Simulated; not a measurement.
# Al_H in AlH3 (Fd-3m), charge −2, part 3 of 3

Wanted: the geometry of Al_H at charge −2 in AlH3 (Fd-3m), and the states that it brings. We take a cell of 128 host atoms with 1 H taken out and 1 Al put in.

Plane-wave PAW DFT, LDA, r2SCAN and PBEsol; relaxation and single points of a defect supercell at fixed charge in a uniform background.

So far. Step 3 (Levels and charges at this geometry): Under LDA at the zone centre alone, the highest filled state is spread over 64 of 128 atoms, and the lowest empty one, 0.13 eV above it, is spread over 59 of 128 atoms. Step 4 (Single point, r2SCAN): Under r2SCAN at the zone centre alone, the highest filled state is spread over 56 of 128 atoms, and the lowest empty one, 0.16 eV above it, is spread over 50 of 128 atoms.

## (4) Single point, r2SCAN (continued)

Level of this step: plane-wave PAW DFT, r2SCAN; single point of a charged defect supercell on the structure relaxed with LDA.

Smooth density of the highest filled band in the ac plane at fractional y = 0.349, through the centre, with atoms of Al and H within 0.45 Å of it.

Ten steps, logarithmic in the rise over the least value, from '0' (0.00 × 1e-2 Å⁻³) to '9' (2.89 × 1e-2 Å⁻³), each cell a mean:
```
000000002456777641000000001234332100
111000122222232233432002333211111000
122100134554444567765412455543100001
012220023455555678777642466654320000
000010001222333466655552256644432000
211000000012444322223333124665543101
122210000013677776543211101355553200
011221000001357888765431122113443200
000000000012223678876543123432111100
000000123213566544565542024444431000
000000134432577877532221013444453100
111000023555346788764200002444454200
333200001245542467776530000234443102
555530234423455434566542001111222013
567764256764235665234442013443100013
356777357877643677532222024444431001
222455247888885368764311124444443012
555421025899998636776543123444454114
567763001579999751466653100134444203
356776224445787652024431123221222101
134566346787643332000002455555420000
011221157899986310000002466655542100
000000257888998641000001356644553200
000000035777899752000000134554443200
```
Columns run along a (12.7 Å), rows up along c (12.7 Å). Atoms in or near the plane, at fractional coordinates: Al at (0.06, 0.31), Al at (0.31, 0.06), Al at (0.31, 0.32), H at (0.34, 0.16), H at (0.15, 0.15), H at (0.15, 0.36), Al at (0.06, 0.81), Al at (0.31, 0.58), Al at (0.31, 0.80), H at (0.14, 0.65), H at (0.14, 0.85), Al at (0.56, 0.32), Al at (0.81, 0.06), Al at (0.81, 0.31) and more.

## (5) Single point, PBEsol

PBEsol on the same structure is run to see how far the result rests on the functional, though not on the errors that semilocal functionals share.

qm2.pbesol/input.yaml

```yaml
crystal:
  checkpoint: "../qm2.relax.run"
  host: checkpoint
total_charge: -2
basis:
  ecutwfc: 420
  xc_grid: 2
hamiltonian:
  xc: pbesol
kpoints:
  mp_grid: { grid: [1, 1, 1] }
scf:
  occupations: { method: fermi_dirac, width: 0.01 }
  max_iter: 60
output:
  forces: true
  eigenvalues: true
  charged_corrections:
    epsilon: 3.71
    static_epsilon: 7.72
    defect_position: [0.347455, 0.347455, 0.652545]
checkpoint:
  read: "../qm2.relax.run"
  write: "../qm2.pbesol.run"
  compress: false
  write_wavefunctions: false
  write_every: 100000
```

Launch:

```console
$ dft run input.yaml --threads 4 --pin off --max-ram 6594MiB --backend cpu --events-out ev --progress --plain --runs-dir out
```

Numbers of over 12 decimals in the logs are rounded to 6 here.

The program printed:

```text
[...]
Warning: checkpoint.read: hamiltonian.xc differs: saved lda, current pbesol; the SCF iterates under this deck's functional from the saved state
[...]
Crystal: 128 atoms, lattice volume = 1433.417 Å³
Basis set: ecut = 420 eV, 27941 PW (Γ), exchange–correlation on 180×180×180 points (8 copies of the dense FFT grid, shifted against one another)
Bands: 226, of which v1, the nominal top of the filled ones, is band 98 counted from 1 (97 counted from 0)
Symmetry: 1 space group operations
[...]
k-points: 1
[...]
iter 1 solved again at ethr=9.63e-5 eV; its pass at ethr=3.10e-3 eV (dr2=1.89e-1 eV) is discarded
[...]
SCF iter   8: F=-18787.187722 eV  HF=-18787.187722 eV  |F-HF|=5.44e-8  |Δ(HF+E_count)|=   9.19e-8  Δρ=1.07e-6  dr2=3.69e-8  ethr=5.10e-11  ⟨swp⟩=9.0  Hψ=926  notcnv=0
SCF 1 converged in 8 iterations: F = -18787.187722 eV  dr2 = 3.69e-8
[...]
SCF converged after 8 iterations
Free energy (F): -18787.187722 eV
[...]
Internal energy: -18787.187424 eV  (E = F + TS)
E sigma→0 (E₀):  -18787.187573 eV
Entropy (-TS):   -0.000297 eV (-0.002 meV/atom)
Fermi energy:    2.973192 eV
[...]
--- Forces (eV/Å), atoms counted from 1 ---
  atom   1  Al    -0.00445890     0.00437266     0.00239312
  atom   2  Al     0.00379647    -0.00411007     0.00106650
  [... 10 atoms left out ...]
  atom  13  H     -0.00838409     0.04497452    -0.00893914
  [... 1 atom left out ...]
  atom  15  H      0.04365589    -0.00769668    -0.00863200
  [... 3 atoms left out ...]
  atom  19  Al     0.00535744    -0.00497760     0.00367471
  atom  20  Al     0.00352733    -0.00525994     0.00716551
  [... 1 atom left out ...]
  atom  22  Al     0.00279327    -0.00349984     0.06445324
  atom  23  H     -0.01002115    -0.04814469    -0.00024357
  atom  24  H      0.01120293     0.04884758     0.00041545
  atom  25  H     -0.04929794    -0.01209930     0.00027659
  [... 4 atoms left out ...]
  atom  30  H      0.00743921    -0.04332098    -0.01070667
  [... 1 atom left out ...]
  atom  32  H     -0.04441378     0.01064474    -0.00909132
  [... 96 atoms left out ...]
  max |Σ_I F_I| component: 5.15e-6 eV/Å
[...]
E_corr1          = +1.988490  (monopole, q²α_M/2εL)
[...]
--- Band table (eV) ---
[...]
```

Run time: 9.3 s. Hardware: 4 threads of Arm Neoverse V2, shared host; peak memory 1.4 GiB; 35 s of CPU time.

Under PBEsol at the zone centre alone the largest force component on this structure is 0.06 eV/Å. Filled and empty levels lie 0.14 eV apart, against 0.13 eV under LDA at the same k-points.

From the caveats of place-levels on the LDA run of this state at the zone centre alone, each cut to its opening words:

- charge −2: how wide its charge is, is not read beside other atoms or cores, and a band state would take no correction
- charge −2: its only k-point is the zone centre, where a defect's energies can be off by tenths of an eV or more
- charge −2: a band-filling correction moves a carrier to the host's band edge, which changes its energy by -0.045 eV
- charge −2: its alignment with the host at atomic sites is doubtful: the mean over the far sites moves by +0.2367 eV from their farther parts to their nearer, more than [...]

## (6) What came out

```yaml
charge: −2
total_moment: none, the run has no spin polarisation
energy_gained_in_the_first_finished_relaxation_of_this_state_as_set_up: 13.50 eV, from the randomly displaced start
largest_displacement_from_the_ideal_sites_lda: 1.70 Å
neighbours_of_al22_lda: H 2.34, H 2.34, H 2.35, H 2.35, Al 2.73, Al 2.73 Å
move_of_al22_off_its_site: 1.70 Å
highest_filled_state_at_the_first_k_point_lda_zone_centre_alone: spread over 64 of 128 atoms
lowest_empty_state_at_the_first_k_point_lda_zone_centre_alone: 0.13 eV above it, spread over 59 of 128 atoms
highest_filled_state_at_the_first_k_point_r2scan_zone_centre_alone: spread over 56 of 128 atoms
lowest_empty_state_at_the_first_k_point_r2scan_zone_centre_alone: 0.16 eV above it, spread over 50 of 128 atoms
```

**Reading.** At charge −2 the cell relaxes by 13.50 eV from its start (a figure that depends in part on that start) in its first finished relaxation; after the last one (LDA) atoms stand up to 1.70 Å from the ideal sites; at the first k-point (LDA, zone centre alone) the highest filled state is spread over 64 of 128 atoms and the lowest empty one lies 0.13 eV above it. place-levels (LDA) holds charge −2 at 0 μB, and puts (−1/−2) at 2.90 eV (with band filling) above the valence top, with a gap of 2.85 eV. The energy fell by 13.496 eV from the randomly displaced start; against the sites as typed, Al22 ends farthest off, by 1.70 Å, once the mean shift is taken out. Al22 ends 1.70 Å from where it was put, so the defect's name tells the start alone. Under LDA at the zone centre alone, the place-levels run that reads this state adds a band-filling term of -0.04 eV, which it does where it finds carriers beyond a band edge of the host. Under r2SCAN at the zone centre alone the largest force component on this structure is 0.18 eV/Å, so it isn't at rest in these settings. Under PBEsol at the zone centre alone, the place-levels run that reads this state adds a band-filling term of -0.03 eV, which it does where it finds carriers beyond a band edge of the host. Keep in mind (LDA results): sampling at the zone centre alone can move energies of charged and open-shell states by tenths of an eV or more in cells of this size; LDA makes the gap too small and tends to spread out bound carriers.

[Logs are printed without paths, hosts, clocks, repeated set-up lines and the standing remarks that a program may print on its own settings, such as how far it seeks lower states.]

[Hosts, paths, dates, database ids (printed as entryN), source tags and the programs' standing remarks are cut or masked in the printed files.]

[A defect's name tells the site on which it was built; relaxed atoms can leave that site.]

[For some hosts the program warned that the k-mesh of the response run may be too coarse for force constants and the static dielectric constant; such warnings are not shown here.]
